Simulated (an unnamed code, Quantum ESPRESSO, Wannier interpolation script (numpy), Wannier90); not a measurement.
# VAu4: cost and accuracy of the Hall conductivities

Aim: repeat the whole chain for VAu4 with tighter settings, and see what each step buys.

Method: PBE, plane waves, spinors with spin–orbit coupling; Wannier interpolation on the unnamed code's states.

### Step 1. The structure

Symmetry: I4/m, No. 87, tetragonal system. Conventional cell: a = 6.491 Å, b = 6.491 Å, c = 4.030 Å, α = 90.00°, β = 90.00°, γ = 90.00°. Nearest to V lie 12 Au at 2.86 to 2.90 Å. Nearest to Au lie 9 Au at 2.83 to 2.98 Å and 3 V at 2.86 to 2.90 Å. Farther neighbours are not listed.

The cell is taken from the Materials Project. The cell comes from a database of computed structures and need not be a phase that has been made.

### Step 2. SCF on spinors, the unnamed code

Anomalous and spin Hall currents need spin–orbit coupling here, so the states are spinors from the start. The run fixes the density and the energy scale for the windows of the Wannier step. With the coupling on, the direction of the moments lowers the symmetry and decides which components may be finite. A path through the zone is solved too, as a test for the model.

Starting order: parallel moments, majority spin along (0.00, 0.00, 1.00).

File input.yaml:

```yaml
crystal:
  lattice:
    - [-3.2455251747, 3.2455251747, 2.01502802]
    - [3.2455251747, -3.2455251747, 2.01502802]
    - [3.2455251747, 3.2455251747, -2.01502802]
  atoms:
    - { symbol: V, position: [0.0, 0.0, 0.0], spin: 1.5, spin_axis: [0.0, 0.0, 1.0] }
    - { symbol: Au, position: [0.60341642, 0.20474355, 0.80815997] }
    - { symbol: Au, position: [0.39658358, 0.79525645, 0.19184003] }
    - { symbol: Au, position: [0.20474355, 0.39658358, 0.60132713] }
    - { symbol: Au, position: [0.79525645, 0.60341642, 0.39867287] }
kpoints:
  mp_grid: { grid: [5, 5, 5] }
  band_path:
    path:
      - [0.0, 0.0, 0.0]
      - [-0.5, 0.5, 0.0]
      - [-0.5, 0.5, 0.5]
      - [0.0, 0.0, 0.0]
      - [-0.3463678619, -0.3463678619, 0.3463678619]
      - [-0.6536321381, 0.3463678619, 0.6536321381]
    npoints: 15
scf:
  occupations: { method: fermi_dirac, width: 0.05 }
  n_extra_bands: 43
  max_iter: 120
  lower_state_search: "off"
hamiltonian:
  xc: pbe
  pseudopotentials: { kind: nc_fr }
magnetization:
  noncollinear: true
  spin_orbit: true
basis:
  ecutwfc: 800.0
output:
  write_bands: true
  eigenvalues: true
checkpoint:
  write: ck
```

On the command line:

```console
> dft run input.yaml --threads 8 --pin off --max-ram 16384MiB --backend cpu --events-out ev --progress --plain --runs-dir out
```

Numbers of over 12 decimals in the logs are rounded to 6 here.

What it wrote:

```text
Warning: basis.ecutwfc = 800 eV is below the records' recommended 1142.878222 eV, and the density's cutoff is lower with it unless basis.ecutrho_ratio is high enough to keep the records' density cutoff: compare with a run at a higher cutoff
scf.n_extra_bands = 43 over 89 filled bands (N_el = 89.0): the run solves 132 bands
Engine: dft, aarch64-unknown-linux-gnu
Pseudopotentials: kind: nc_fr
[...]
k-point 0: bands = [... 85 lower, 18.9669, 19.5316, 19.5848, 20.1486, 20.8574, 20.9375, 21.0681, 21.1158, ... 39 higher]
  k-point 1: bands = [... 85 lower, 18.9722, 19.4062, 19.5542, 19.7277, 19.9252, 20.7627, 20.8835, 21.0651, ... 39 higher]
  k-point 2: bands = [... 85 lower, 19.0201, 19.3553, 19.5632, 19.7634, 19.8826, 20.4986, 20.5808, 20.6293, ... 39 higher]
  k-point 20: bands = [... 85 lower, 17.8378, 18.3769, 18.6761, 19.4572, 19.4652, 19.7996, 19.8348, 20.2018, ... 39 higher]
[key lines of the parts left out:]
SCF converged after 16 iterations
Magnetization: |M| = 1.9759 μB,  M = (+0.0000, -0.0000, +1.9759) μB
Free energy (F): -18084.914710 eV
Fermi energy:    19.513198 eV
```

Elapsed: 2.2 min, on 8 threads of Arm Neoverse V2, shared host; peak memory 3.9 GiB; 17 min of CPU time.

This step gave:

```yaml
fermi_energy: 19.51 eV
magnetization: 1.976 μB
```

The run ends ferromagnetic, in the typed pattern.

The cutoff lies under the one recommended for these potentials, to save time; total energies need not be converged at it.

### Step 3. The Wannier set

The dense sums are done on a tight-binding model made from this coarse mesh. The frozen window covers the Fermi energy, where the model has to be best; the outer window reaches high to give the trial orbitals states to project on.

Trial orbitals: V 4s, V 4p, V 3d, Au 6s, Au 6p and Au 5d (90 spinor functions). The windows are counted from the Fermi energy of the run before: outer to 37.7 eV above it, frozen to 2.0 eV.

input.yaml, the sections that differ from step 2:

```yaml
kpoints:
  mp_grid: { grid: [5, 5, 5] }
checkpoint:
  read: ck
  post_process_only: true
output:
  wannier:
    kmesh: [3, 3, 3]
    projections:
      - { species: V, l: s, shell: 4 }
      - { species: V, l: p, shell: 4 }
      - { species: V, l: d, shell: 3 }
      - { species: Au, l: s, shell: 6 }
      - { species: Au, l: p, shell: 6 }
      - { species: Au, l: d, shell: 5 }
    seedname: w
    disentanglement:
      window: [9.75, 57.17]
      frozen_window: [9.75, 21.51]
      conv_tol: 1.0e-07
      mix: 1.0
    minimise: true
    stability_check: false
    conv_tol: 1.0e-05
    max_iter: 1500
    write_tb: true
    ahc: { kmesh: [12, 12, 12], sigma_tolerance_s_per_cm: 50.0 }
# crystal, scf, hamiltonian, magnetization, basis: as in step 2
```

What it wrote:

```text
[...]
V: the file doesn't list 4p, so it is added from the neutral free atom
Au: the file doesn't list 6p, so it is added from the neutral free atom
[...]
Crystal: 5 atoms, lattice volume = 84.901 Å³
Basis set: ecut = 800 eV, 4421 PW (Γ)
Bands: 132, of which v1, the nominal top of the filled ones, is band 89 counted from 1 (88 counted from 0)
Symmetry: 8 space group operations
[...]
WARN: <dir> 5588 periodic images of 5586 elements of H(R) lie 4.88e-4 to 1.95e-3 Å beyond their element's nearest image, near the 9.77e-4 Å window within which an element is shared among its images; whether they share it moves the interpolated H(k) by 2.3e-1 eV (Frobenius norm, root mean square over the Brillouin zone); at the model's own mesh points H(k) does not change
[key lines of the parts left out:]
Magnetization: |M| = 1.9759 μB,  M = (-0.0000, -0.0000, +1.9759) μB
Free energy (F): -18084.914710 eV
Fermi energy:    19.513198 eV
```

The job ended after 4.8 min (8 threads; peak memory 6.1 GiB; 35 min of CPU time).

Read from the output:

```yaml
gauge_invariant_spread: 67.60 Å²
total_spread: 85.16 Å²
line_searches_of_the_spread: 416
subspace_iterations: 68
```

The run warns that some states missed the solver's threshold; the test on the path below shows whether that reached the model.

### Step 4. Sums over the zone

The Berry curvature peaks sharply where spin–orbit coupling splits states near the Fermi energy, so the sum is repeated on finer meshes, and a temperature smooths the occupation step.

A script picks the subspace from the projections, lowers the spread by a short descent, and takes spin and orbital operators from the orthonormalised projections. Pairs of states closer than 0.02 eV are damped in the spin and orbital sums (the key broadening serves the optics alone). Meshes are rounded to multiples of the Wannier mesh, and the results are averaged over the point group, which imposes its zeros and equalities. The tops of the windows are set anew from the energies on the Wannier mesh. The key l_leaves_out drops the listed p shells from the orbital operator. Vectors are given as (σ_yz, σ_zx, σ_xy). The axis is that of the majority spin, which the programs print as a positive magnetization (up less down electrons); the magnetic moment of electrons points against their spin, so papers that count along it give the other sign.

File berry.in:

```
seed = w
model = projections
fermi_energy = 19.51320
temperature = 300
threads = 8
electrons = 49
moments = -0.000 -0.000 1.711  0.000 -0.000 0.000  -0.000 0.000 0.000  -0.000 -0.000 0.000  0.000 0.000 0.000
meshes = 18 18 18  36 36 36  54 54 54
reduce_mesh = true
outer_window = 9.75 57.08
frozen_window = 9.75 21.51
subspace_iterations = 15
spread_steps = 150
start = atomic
l_leaves_out = 2 8 9 10 11  # p shells of the metals
broadening = 0.1
plane = -0.0 -0.5 -0.5  0 1 0  0 0 1
plane_points = 61
node_window = 0.2
node_mesh = 10
tight_binding_limit = true
bands_file = bands.tsv
path = 0 0 0  -0.5 0.5 -0  -0.5 0.5 0.5  0 0 0  -0.34636786 -0.34636786 0.34636786  -0.65363214 0.34636786 0.65363214
check_window = 1.5
```

On the command line:

```console
> python berry.py berry.in
```

What it wrote:

```text
Wannier interpolation of Berry-phase quantities

 bands 214, functions 90, k-points 27 (3 3 3), neighbours 12
 states in the outer window: 166 to 173; frozen: 56 to 58
 subspace: Omega_I = 67.7944 A^2 after 15 iterations; least singular value of the projections 7.29e-02; spread descent 150 steps; share on the trial orbitals 0.9876
 total spread 86.1254 A^2
   n      centre (A)                     spread (A^2)
   1   -0.2227   -0.6430   -0.0001     1.0815
   2   -0.6730    0.2891   -0.0001     1.1272
   3    0.0041   -0.0049    0.6507     1.0711
   4    0.0017    0.0022    0.6862     1.1226
   5   -0.6551    0.2236    0.0016     1.0677
   6    0.6640   -0.2838   -0.0019     1.1189
[...]
sums are averaged over 8 operations of the point group (0 with time reversal)
 Fermi level of the model for 49 electrons at 300 K: 19.5098 eV (-3 meV from the typed one)

 bands on the path within 1.5 eV of the Fermi level: miss against the run's own, r.m.s. 24.9 meV, largest 253 meV (1377 levels)
 model ready after 131 s

 anomalous Hall conductivity at the Fermi level (S/cm)
   mesh            T = 0: yz          zx          xy    |  T: yz          zx          xy       seconds   points summed
   18   18   18          0.0         0.0     -1141.6  |         0.0         0.0     -1095.0      25.9      5832
   36   36   36          0.0         0.0     -1128.1  |         0.0         0.0     -1112.1      28.2      6534
   54   54   54          0.0         0.0     -1223.9  |         0.0         0.0     -1141.9      90.9     21060
 mesh 18 18 18: spin Hall z:xy x:yz y:zx     436.0     559.0     710.6; orbital    1214.2     856.6    1179.8; Nernst   0.000   0.000   1.326
 mesh 36 36 36: spin Hall z:xy x:yz y:zx     458.8     607.6     752.6; orbital    1213.6     835.2    1178.7; Nernst   0.000   0.000   1.321
 mesh 54 54 54: spin Hall z:xy x:yz y:zx     454.7     624.2     759.3; orbital    1216.0     842.6    1179.9; Nernst   0.000   0.000   1.187
 without the off-diagonal position elements, mesh 36 36 36, at T:         0.0         0.0     -1113.3
 largest part removed by the averaging on the shifted mesh 18 18 18 (noise of model and mesh): ahc 21, shc 50, ohc 43

 at the Fermi level, T = 300 K: states below 49.000, density of states 4.145 /eV a cell
 anomalous Nernst conductivity yz zx xy (A/(m K)):     0.000     0.000     1.187
 plasma energies xx yy zz (eV):    2.940    2.940    3.222
 spin moment of the model (muB):    0.000    0.000    1.978
 orbital moment about the atoms (muB):   0.0000   0.0000   0.0746
 spin Hall conductivity ((hbar/e) S/cm); rows current, columns field
   x         0.0        0.0      314.0
             0.0        0.0      624.2
          -122.7     -759.3        0.0
   y         0.0        0.0     -624.2
             0.0        0.0      314.0
           759.3     -122.7        0.0
   z       -42.5      454.7        0.0
          -454.7      -42.5        0.0
             0.0        0.0      -29.4
 orbital (atom-centred) Hall conductivity ((hbar/e) S/cm); rows current, columns field
   x         0.0        0.0      120.3
             0.0        0.0      842.6
           -27.3    -1179.9        0.0
   y         0.0        0.0     -842.6
             0.0        0.0      120.3
          1179.9      -27.3        0.0
   z      -210.3     1216.0        0.0
         -1216.0     -210.3        0.0
             0.0        0.0     -162.7
[...]
curvature map on 61 x 61 points: largest |Omega| x y z (A^2)      308.0      783.4       79.9

 touching points of neighbouring bands within 0.2 eV: 40 found (51 s; the search isn't exhaustive)
    k (fractional)              lower band  E-EF (eV)  Chern number
   0.4010  -0.3763   0.4290       49      -0.037 line or unresolved
   0.2190   0.2171   0.2886       50       0.152 line or unresolved
   0.0426  -0.1779   0.4859       49       0.168       +1
  -0.3660  -0.2439  -0.1433       50       0.159       -1
   0.4168   0.4025   0.1006       49       0.168 line or unresolved
  -0.1680   0.1697   0.2306       48       0.006 line or unresolved
  -0.2200  -0.1514   0.3843       49      -0.193       +1
   0.0861  -0.0855  -0.4039       48      -0.037 line or unresolved
  -0.1476   0.0897  -0.0416       47      -0.019 line or unresolved
  -0.0810  -0.0989  -0.4143       49       0.168 line or unresolved
  -0.3932   0.3937  -0.0808       48      -0.038 line or unresolved
   0.4232  -0.4508  -0.3763       49      -0.038 line or unresolved
  -0.3498   0.4862   0.0352       49       0.168       -1
   0.2799  -0.2808  -0.2922       48      -0.144 line or unresolved
  -0.4832   0.3488   0.1828       49       0.166       +1
  -0.2919   0.2931  -0.4081       49      -0.104 line or unresolved
   0.3677   0.4282  -0.3619       51       0.109 line or unresolved
  -0.1816   0.4981  -0.1119       50       0.151       +1
   0.4440  -0.2456   0.3565       50       0.096       +1
  -0.4068  -0.4123  -0.0910       49       0.168 line or unresolved
  -0.0467   0.1793  -0.4849       49       0.169       -1
   0.3704   0.2405   0.1438       50       0.158       +1
  -0.4432  -0.3573   0.4493       51       0.101 line or unresolved
   0.3317  -0.3310  -0.3997       49      -0.067 line or unresolved
  -0.1041   0.3941   0.0540       49      -0.155       +1
   0.0961   0.0854   0.4014       49       0.168 line or unresolved
   0.0917  -0.1419   0.0918       47      -0.007 line or unresolved
   0.4894   0.4139  -0.1345       49       0.070       +1
  -0.3409  -0.3511  -0.1517       50       0.163       +1
  -0.0550   0.0555   0.3548       48      -0.025 line or unresolved
  -0.4227   0.2315   0.3389       48      -0.142       +1
  -0.0122   0.0123   0.3296       48       0.034 line or unresolved
   0.2460   0.3619   0.2445       50       0.158       +1
  -0.3310   0.3310  -0.0018       48       0.044 line or unresolved
  -0.2113  -0.2245  -0.2576       50       0.157 line or unresolved
  -0.0424   0.0935   0.0902       47      -0.006 line or unresolved
  -0.4408   0.2372  -0.3503       50       0.098       -1
   0.0413  -0.1123  -0.0867       47      -0.044 line or unresolved
   0.4833  -0.3493  -0.1807       49       0.167       -1
  -0.1510  -0.1566  -0.3440       50       0.164 line or unresolved

 done after 386 s
```

Run time: 6.4 min. Hardware: 8 threads; peak memory 1.1 GiB; 25 min of CPU time.

The model follows the run's bands within 1.5 eV of the Fermi energy to 25 meV r.m.s. and 253 meV at worst, inside the 50 and 400 meV that were set as limits.

On the meshes from coarse to fine the Hall conductivity along the spin axis at 300 K reads -1095, -1112 and -1142 S/cm. The last step changes it by about 3 %, in the same direction as the step before and not much less, so it is still drifting.

On the meshes from coarse to fine the spin Hall component z:xy at 300 K reads 436, 459 and 455 (hbar/e) S/cm. The last step changes it by under 1 %, so at the Fermi energy the sum has settled for this model.

T = 300 K, mesh [54, 54, 54]. Table of anomalous Hall conductivity, xy by shift of the Fermi energy, zero at the neutral filling:

| shift of the Fermi energy (eV) | anomalous Hall conductivity, xy (S/cm) |
| --- | --- |
| -1.50 | 554 |
| -1.35 | 219 |
| -1.20 | 151 |
| -1.05 | 106 |
| -0.95 | 98.4 |
| -0.80 | 20.5 |
| -0.65 | -150 |
| -0.50 | -328 |
| -0.35 | -472 |
| -0.20 | -913 |
| -0.05 | -1028 |
| 0.00 | -1142 |
| 0.05 | -1203 |
| 0.20 | -1064 |
| 0.35 | -302 |
| 0.50 | -412 |
| 0.65 | -289 |
| 0.80 | -170 |
| 0.95 | 228 |
| 1.05 | 224 |
| 1.20 | -177 |
| 1.35 | 533 |
| 1.50 | 1080 |

T = 300 K, mesh [54, 54, 54]. Spin Hall conductivity, z:xy against shift of the Fermi energy, zero at the neutral filling:

| shift of the Fermi energy (eV) | spin Hall conductivity, z:xy ((hbar/e) S/cm) |
| --- | --- |
| -1.50 | 712 |
| -1.40 | 445 |
| -1.35 | 365 |
| -1.25 | 300 |
| -1.20 | 288 |
| -1.10 | 280 |
| -1.00 | 253 |
| -0.95 | 240 |
| -0.85 | 221 |
| -0.75 | 272 |
| -0.70 | 319 |
| -0.60 | 361 |
| -0.55 | 343 |
| -0.45 | 351 |
| -0.35 | 409 |
| -0.30 | 455 |
| -0.20 | 397 |
| -0.10 | 418 |
| -0.05 | 433 |
| 0.00 | 455 |
| 0.05 | 578 |
| 0.10 | 772 |
| 0.20 | 747 |
| 0.30 | 516 |
| 0.35 | 387 |
| 0.45 | 272 |
| 0.55 | 202 |
| 0.60 | 185 |
| 0.70 | 188 |
| 0.75 | 197 |
| 0.85 | 207 |
| 0.95 | 243 |
| 1.00 | 215 |
| 1.10 | 166 |
| 1.20 | 210 |
| 1.25 | 264 |
| 1.35 | 495 |
| 1.40 | 626 |
| 1.50 | 409 |

### Step 5. Self-consistent run, the unnamed code

The chain is run anew with the cutoff, the self-consistent mesh, the Wannier mesh and the top of the frozen window raised together, so their effects aren't told apart.

Starting order: parallel moments, majority spin along (0.00, 0.00, 1.00).

input.yaml, the sections that differ from step 3:

```yaml
kpoints:
  mp_grid: { grid: [6, 6, 6] }
  band_path:
    path:
      - [0.0, 0.0, 0.0]
      - [-0.5, 0.5, 0.0]
      - [-0.5, 0.5, 0.5]
      - [0.0, 0.0, 0.0]
      - [-0.3463678619, -0.3463678619, 0.3463678619]
      - [-0.6536321381, 0.3463678619, 0.6536321381]
    npoints: 15
basis:
  ecutwfc: 910.0
output:
  write_bands: true
  eigenvalues: true
checkpoint:
  write: ck
# crystal, scf, hamiltonian, magnetization: as in step 3
```

On the command line:

```console
> dft run input.yaml --threads 8 --pin off --max-ram 16384MiB --backend cpu --events-out ev --progress --plain --runs-dir out
```

What it wrote:

```text
[...]
Crystal: 5 atoms, lattice volume = 84.901 Å³
Basis set: ecut = 910 eV, 5297 PW (Γ)
Bands: 132, of which v1, the nominal top of the filled ones, is band 89 counted from 1 (88 counted from 0)
Symmetry: 8 space group operations
[...]
k-points: 36 of 216
Projection manifold: j_resolved (fully-relativistic pseudo-atomic orbitals)
[...]
k-point 0: bands = [... 85 lower, 18.9587, 19.5219, 19.5741, 20.1350, 20.8424, 20.9214, 21.0308, 21.1131, ... 39 higher]
  k-point 1: bands = [... 85 lower, 18.9603, 19.4476, 19.5701, 19.7124, 20.0993, 20.7828, 20.8900, 21.0059, ... 39 higher]
  k-point 2: bands = [... 85 lower, 18.9837, 19.3754, 19.5452, 19.5464, 19.8064, 20.5708, 20.7118, 20.8468, ... 39 higher]
  k-point 35: bands = [... 85 lower, 17.7697, 17.8419, 17.8527, 19.4854, 19.7190, 19.7392, 19.8307, 19.9477, ... 39 higher]
[key lines of the parts left out:]
SCF converged after 17 iterations
Magnetization: |M| = 1.9666 μB,  M = (+0.0000, -0.0000, +1.9666) μB
Free energy (F): -18085.333300 eV
Fermi energy:    19.493460 eV
```

Run time: 3.6 min. Hardware: 8 threads; peak memory 4.6 GiB; 27 min of CPU time.

Read from the output:

- Fermi energy: 19.49 eV
- magnetization: 1.967 μB

The run ends ferromagnetic, in the typed pattern.

Against the run before, the free energy moves by -84 meV an atom.

### Step 6. Wannier functions

The Wannier step is made anew for this run.

Trial orbitals: V 4s, V 4p, V 3d, Au 6s, Au 6p and Au 5d (90 spinor functions). The windows are counted from the Fermi energy of the run before: outer to 37.7 eV above it, frozen to 3.0 eV.

input.yaml, the sections that differ from step 5:

```yaml
kpoints:
  mp_grid: { grid: [6, 6, 6] }
checkpoint:
  read: ck
  post_process_only: true
output:
  wannier:
    kmesh: [4, 4, 4]
    projections:
      - { species: V, l: s, shell: 4 }
      - { species: V, l: p, shell: 4 }
      - { species: V, l: d, shell: 3 }
      - { species: Au, l: s, shell: 6 }
      - { species: Au, l: p, shell: 6 }
      - { species: Au, l: d, shell: 5 }
    seedname: w
    disentanglement:
      window: [9.74, 57.15]
      frozen_window: [9.74, 22.49]
      conv_tol: 1.0e-07
      mix: 1.0
    minimise: true
    stability_check: false
    conv_tol: 1.0e-05
    max_iter: 1500
    write_tb: true
    ahc: { kmesh: [12, 12, 12], sigma_tolerance_s_per_cm: 50.0 }
# crystal, scf, hamiltonian, magnetization, basis: as in step 5
```

What it wrote:

```text
[...]
V: the file doesn't list 4p, so it is added from the neutral free atom
Au: the file doesn't list 6p, so it is added from the neutral free atom
[...]
Crystal: 5 atoms, lattice volume = 84.901 Å³
Basis set: ecut = 910 eV, 5297 PW (Γ)
Bands: 132, of which v1, the nominal top of the filled ones, is band 89 counted from 1 (88 counted from 0)
Symmetry: 8 space group operations
[...]
k-point 0: bands = [... 85 lower, 18.9587, 19.5219, 19.5741, 20.1350, 20.8424, 20.9214, 21.0308, 21.1131, ... 39 higher]
  k-point 1: bands = [... 85 lower, 18.9603, 19.4476, 19.5701, 19.7124, 20.0993, 20.7828, 20.8900, 21.0059, ... 39 higher]
  k-point 2: bands = [... 85 lower, 18.9837, 19.3754, 19.5452, 19.5464, 19.8064, 20.5708, 20.7118, 20.8468, ... 39 higher]
  k-point 35: bands = [... 85 lower, 17.7697, 17.8419, 17.8527, 19.4854, 19.7190, 19.7392, 19.8307, 19.9477, ... 39 higher]
[...]
[key lines of the parts left out:]
Magnetization: |M| = 1.9666 μB,  M = (+0.0000, -0.0000, +1.9666) μB
Free energy (F): -18085.333300 eV
Fermi energy:    19.493460 eV
```

Run time: 10 min. Hardware: 8 threads; peak memory 7.3 GiB.

Read from the output:

* gauge-invariant spread: 70.41 Å²
* total spread: 88.34 Å²
* line searches of the spread: 571
* subspace iterations: 121

The run warns that some states missed the solver's threshold; the test on the path below shows whether that reached the model.

(Continued in part 2 of 3.)

[Logs and program files are shortened in this print: banners, set-up blocks, solver, clock and traceback lines can be left out without a mark of their own.]

[Logs are printed without paths, hosts, clocks, repeated set-up lines and the standing remarks that a program may print on its own settings, such as how far it seeks lower states.]

[Hosts, paths, dates, database ids (printed as entryN), source tags and the programs' standing remarks are cut or masked in the printed files.]

[Where a cell is said to come from a database of computed structures, the database is the Materials Project.]

[Lattice constants of own cells that a recipe calls measured were typed without a cited source.]

[This study's Quantum ESPRESSO runs used version 7.5.]
